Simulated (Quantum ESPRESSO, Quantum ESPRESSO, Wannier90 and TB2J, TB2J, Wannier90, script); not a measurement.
# MnS: a test of exchange couplings that could not be completed

Aim: exchange couplings of MnS from a Wannier model, and a test of them on the energies of other orders.

Method: PBE with U = 4 eV on Mn, plane waves, collinear spins, in Quantum ESPRESSO, Wannier90 and TB2J.

Report form: the programs' logs are mostly left out.

The database entry behind the starting cell differs from later determinations by our own check (about 0.3 % short against later determinations), so it need not match the best structure at ambient conditions.

## Step 1: The structure

Symmetry: P6_3mc, No. 186, hexagonal system. The conventional cell has a = 3.976 Å, b = 3.976 Å, c = 6.432 Å, α = 90.00°, β = 90.00°, γ = 120.00°. Nearest to Mn lie 4 S at 2.41 to 2.48 Å. Nearest to S lie 4 Mn at 2.41 to 2.48 Å. Farther neighbours and most contacts between anions are not listed.

The cell is taken from the Crystallography Open Database. 

## Step 2: Collinear state

Isotropic couplings come from the two spin channels of a collinear state, so this run has no spin–orbit coupling. It also sets the energy scale for the windows.

Starting order: parallel moments.

scf.in

```
&control
  calculation = 'scf', prefix = 'w', outdir = './tmp', pseudo_dir = './pseudo'
/
&system
  ibrav = 0, nat = 4, ntyp = 2
  ecutwfc = 82
  occupations = 'smearing', smearing = 'fd', degauss = 0.003675
  nbnd = 31
  nspin = 2
  starting_magnetization(1) = 0.450
/
&electrons
  conv_thr = 1e-09, mixing_beta = 0.4, mixing_mode = 'plain', electron_maxstep = 100
/
CELL_PARAMETERS angstrom
 3.97600000 0.00000000 0.00000000
 -1.98800000 3.44331701 0.00000000
 0.00000000 0.00000000 6.43200000
ATOMIC_SPECIES
 Mn 1.0 Mn.upf
 S 1.0 S.upf
ATOMIC_POSITIONS crystal
 Mn 0.33333333 0.66666667 0.00000000
 Mn 0.66666667 0.33333333 0.50000000
 S 0.33333333 0.66666667 0.38500000
 S 0.66666667 0.33333333 0.88500000
K_POINTS automatic
 6 6 4 0 0 0
HUBBARD ortho-atomic
 U Mn-3d 4.0
```

The run is started by

```console
> OMP_NUM_THREADS=1 mpirun -n 4 pw.x -nk 4 -in scf.in > scf.out
```

Wall time 48 s (4 MPI ranks of Arm Neoverse V1, shared host).

Numbers from this step:

- Fermi energy: 7.880 eV
- magnetization: 10 μB
- absolute magnetization: 10 μB

Spin moment in the sphere by atom:

| atom | spin moment in the sphere (μB) |
| --- | --- |
| Mn1 | 4.35 |
| Mn2 | 4.35 |
| S3 | 0.05 |
| S4 | 0.05 |

The run ends ferromagnetic, in the typed pattern.

## Step 3: Non-self-consistent run

This interface needs every point of a uniform mesh, without symmetry, and many empty states for the outer window.

nscf.in

```
&control
  calculation = 'nscf', prefix = 'w', outdir = './tmp', pseudo_dir = './pseudo', verbosity = 'low'
/
&system
  ibrav = 0, nat = 4, ntyp = 2
  ecutwfc = 82
  occupations = 'smearing', smearing = 'fd', degauss = 0.003675
  nbnd = 40
  nspin = 2
  starting_magnetization(1) = 0.450
  nosym = .true., noinv = .true.
/
&electrons
  conv_thr = 1e-09, mixing_beta = 0.4, mixing_mode = 'plain', electron_maxstep = 100, diago_full_acc = .true.
/
CELL_PARAMETERS angstrom
 3.97600000 0.00000000 0.00000000
 -1.98800000 3.44331701 0.00000000
 0.00000000 0.00000000 6.43200000
ATOMIC_SPECIES
 Mn 1.0 Mn.upf
 S 1.0 S.upf
ATOMIC_POSITIONS crystal
 Mn 0.33333333 0.66666667 0.00000000
 Mn 0.66666667 0.33333333 0.50000000
 S 0.33333333 0.66666667 0.38500000
 S 0.66666667 0.33333333 0.88500000
K_POINTS crystal
48
 0.0000000000 0.0000000000 0.0000000000 0.02083333
 0.0000000000 0.0000000000 0.3333333333 0.02083333
 0.0000000000 0.0000000000 0.6666666667 0.02083333
 ... (the rest of the uniform mesh)
HUBBARD ortho-atomic
 U Mn-3d 4.0
```

The run is started by

```console
> OMP_NUM_THREADS=1 mpirun -n 4 pw.x -nk 4 -in nscf.in > nscf.out
```

Wall time 2 min (4 MPI ranks); 7.8 min of CPU time.

## Step 4: The interface to Wannier90, spin up

Overlaps and projections are written for Wannier90; the same call with spin_component = 'down' serves the other channel.

pw2wan.in

```
&inputpp
  outdir = './tmp', prefix = 'w', seedname = 'w_up'
  write_mmn = .true., write_amn = .true., spin_component = 'up'
/
```

The run is started by

```console
> OMP_NUM_THREADS=1 mpirun -n 4 pw2wannier90.x -in pw2wan.in > pw2wannier90_up.out
```

Run time: 24 s. Hardware: 4 MPI ranks; 97 s of CPU time.

## Step 5: Wannier90, spin up

Wannier90 first disentangles the subspace, then fixes the gauge.

w_up.win

```
num_wann = 20
num_bands = 32
exclude_bands = 1-8
dis_win_max = 19.14
dis_froz_max = 10.88
dis_num_iter = 200
dis_conv_tol = 1e-7
dis_mix_ratio = 0.8
num_iter = 100
conv_tol = 1e-6
conv_window = 4
num_print_cycles = 50
guiding_centres = true
write_hr = true
write_xyz = true
begin projections
f=0.333333,0.666667,0.000000:s;d
f=0.666667,0.333333,0.500000:s;d
f=0.333333,0.666667,0.385000:s;p
f=0.666667,0.333333,0.885000:s;p
end projections
begin unit_cell_cart
ang
 3.97600000 0.00000000 0.00000000
 -1.98800000 3.44331701 0.00000000
 0.00000000 0.00000000 6.43200000
end unit_cell_cart
begin atoms_frac
Mn 0.33333333 0.66666667 0.00000000
Mn 0.66666667 0.33333333 0.50000000
S 0.33333333 0.66666667 0.38500000
S 0.66666667 0.33333333 0.88500000
end atoms_frac
mp_grid = 4 4 3
begin kpoints
 0.0000000000 0.0000000000 0.0000000000
 0.0000000000 0.0000000000 0.3333333333
 0.0000000000 0.0000000000 0.6666666667
 ... (the rest of the uniform mesh)
end kpoints
```

The run is started by

```console
> OMP_NUM_THREADS=1 mpirun -n 4 wannier90.x w_up > wannier90_up.out
```

This step gave:

```yaml
gauge_invariant_spread: 22.46 Å²
diagonal_spread: 0.2347 Å²
off_diagonal_spread: 5.097 Å²
total_spread: 27.79 Å²
```

Interpolated by postw90 (geninterp) along a path through the zone, the model misses the run's bands near the Fermi energy by 27 meV r.m.s. (179 meV at most).

## Step 6: Subspace and localisation, spin down

w_dn.win is the same file as w_up.win; the overlaps are those of the other spin channel.

The run is started by

```console
> OMP_NUM_THREADS=1 mpirun -n 4 wannier90.x w_dn > wannier90_dn.out
```

Wannier90's subspace iteration was stopped at its cap, which is common practice; the check of the interpolation is the first test of the model.

Numbers from this step:

| Item | Value |
| --- | --- |
| gauge-invariant spread | 22.84 Å² |
| diagonal spread | 0.03017 Å² |
| off-diagonal spread | 4.177 Å² |
| total spread | 27.04 Å² |

Interpolated by postw90 (geninterp) along a path through the zone, the model misses the run's bands near the Fermi energy by 12 meV r.m.s. (22 meV at most).

## Step 7: Couplings by TB2J

The run is started by

```console
> OMP_NUM_THREADS=1 wann2J.py --posfile POSCAR --efermi 7.8795 --kmesh 7 7 5 --elements Mn --prefix_up w_up --prefix_down w_dn --emin -15.3 --nz 60 --rcut 8 --np 1 --output_path TB2J_results > tb2j.out
```

The first shells as TB2J gives them (meV; mean, least and largest), not tested:

| pair | distance (Å) | pairs | mean | least | largest |
| --- | --- | --- | --- | --- | --- |
| Mn-Mn | 3.951 | 12 | -7.75 | -7.81 | -7.69 |
| Mn-Mn | 3.976 | 12 | -12.0 | -12.1 | -11.9 |
| Mn-Mn | 5.605 | 12 | 0.0510 | 0.0486 | 0.0538 |
| Mn-Mn | 6.432 | 4 | 0.0248 | 0.0056 | 0.044 |
| Mn-Mn | 6.872 | 24 | 0.0987 | 0.0905 | 0.106 |

## Step 8: Order ferro ++

order.in

```
&control
  calculation = 'scf', prefix = 'w', outdir = './tmp', pseudo_dir = './pseudo'
/
&system
  ibrav = 0, nat = 4, ntyp = 2
  ecutwfc = 82
  occupations = 'smearing', smearing = 'fd', degauss = 0.003675
  nspin = 2
  starting_magnetization(1) = 0.450
/
&electrons
  conv_thr = 1e-07, mixing_beta = 0.25, mixing_mode = 'local-TF', electron_maxstep = 100
/
CELL_PARAMETERS angstrom
 3.97600000 0.00000000 0.00000000
 -1.98800000 3.44331701 0.00000000
 0.00000000 0.00000000 6.43200000
ATOMIC_SPECIES
 Mn 1.0 Mn.upf
 S 1.0 S.upf
ATOMIC_POSITIONS crystal
 Mn 0.33333333 0.66666667 0.00000000
 Mn 0.66666667 0.33333333 0.50000000
 S 0.33333333 0.66666667 0.38500000
 S 0.66666667 0.33333333 0.88500000
K_POINTS automatic
 9 9 5 0 0 0
HUBBARD ortho-atomic
 U Mn-3d 4.0
```

The run is started by

```console
> OMP_NUM_THREADS=1 mpirun -n 4 pw.x -nk 4 -in order.in > order.out
```

Elapsed: 1.9 min, on 4 MPI ranks; 7.5 min of CPU time.

The run ends ferromagnetic, with a largest moment of 3.88 μB and 0.727 eV an atom from the first run.

## Step 9: Order antiferro +−

order.in, as its differences from that of step 8:

```diff
@@ -4,3 +4,3 @@
 &system
-  ibrav = 0, nat = 4, ntyp = 2
+  ibrav = 0, nat = 4, ntyp = 3
   ecutwfc = 82
@@ -9,2 +9,3 @@
   starting_magnetization(1) = 0.450
+  starting_magnetization(2) = -0.450
 /
@@ -18,7 +19,8 @@
 ATOMIC_SPECIES
- Mn 1.0 Mn.upf
+ Mn1 1.0 Mn.upf
+ Mn2 1.0 Mn.upf
  S 1.0 S.upf
 ATOMIC_POSITIONS crystal
- Mn 0.33333333 0.66666667 0.00000000
- Mn 0.66666667 0.33333333 0.50000000
+ Mn1 0.33333333 0.66666667 0.00000000
+ Mn2 0.66666667 0.33333333 0.50000000
  S 0.33333333 0.66666667 0.38500000
@@ -28,2 +30,3 @@
 HUBBARD ortho-atomic
- U Mn-3d 4.0
+ U Mn1-3d 4.0
+ U Mn2-3d 4.0
```

The job ended after 1.8 min (4 MPI ranks; 7.2 min of CPU time).

The run ends antiferromagnetic, with a largest moment of 4.31 μB and -0.028 eV an atom from the first run.

## Step 10: Order antiferro q=(0,0,1/2) +−+−

order.in, as its differences from that of step 9:

```diff
@@ -4,3 +4,3 @@
 &system
-  ibrav = 0, nat = 4, ntyp = 3
+  ibrav = 0, nat = 8, ntyp = 3
   ecutwfc = 82
@@ -17,3 +17,3 @@
  -1.98800000 3.44331701 0.00000000
- 0.00000000 0.00000000 6.43200000
+ 0.00000000 0.00000000 12.86400000
 ATOMIC_SPECIES
@@ -24,7 +24,11 @@
  Mn1 0.33333333 0.66666667 0.00000000
- Mn2 0.66666667 0.33333333 0.50000000
- S 0.33333333 0.66666667 0.38500000
- S 0.66666667 0.33333333 0.88500000
+ Mn2 0.33333333 0.66666667 0.50000000
+ Mn1 0.66666667 0.33333333 0.25000000
+ Mn2 0.66666667 0.33333333 0.75000000
+ S 0.33333333 0.66666667 0.19250000
+ S 0.33333333 0.66666667 0.69250000
+ S 0.66666667 0.33333333 0.44250000
+ S 0.66666667 0.33333333 0.94250000
 K_POINTS automatic
- 9 9 5 0 0 0
+ 9 9 3 0 0 0
 HUBBARD ortho-atomic
```

Elapsed: 7.2 min, on 4 MPI ranks.

The run ends antiferromagnetic, with a largest moment of 4.33 μB and -0.016 eV an atom from the first run.

## Step 11: Results

| Quantity | Value |
| --- | --- |
| test of the couplings | not completed |

The rerun of the first order ended in another state than the one about which the couplings were taken, so the energies have no common zero.

[Logs and program files are shortened in this print: banners, set-up blocks, solver, clock and traceback lines can be left out without a mark of their own.]

[Logs are printed without paths, hosts, clocks, repeated set-up lines and the standing remarks that a program may print on its own settings, such as how far it seeks lower states.]

[Hosts, paths, dates, database ids (printed as entryN), source tags and the programs' standing remarks are cut or masked in the printed files.]

[Where a cell is said to come from a database of computed structures, the database is the Materials Project.]

[Lattice constants of own cells that a recipe calls measured were typed without a cited source.]
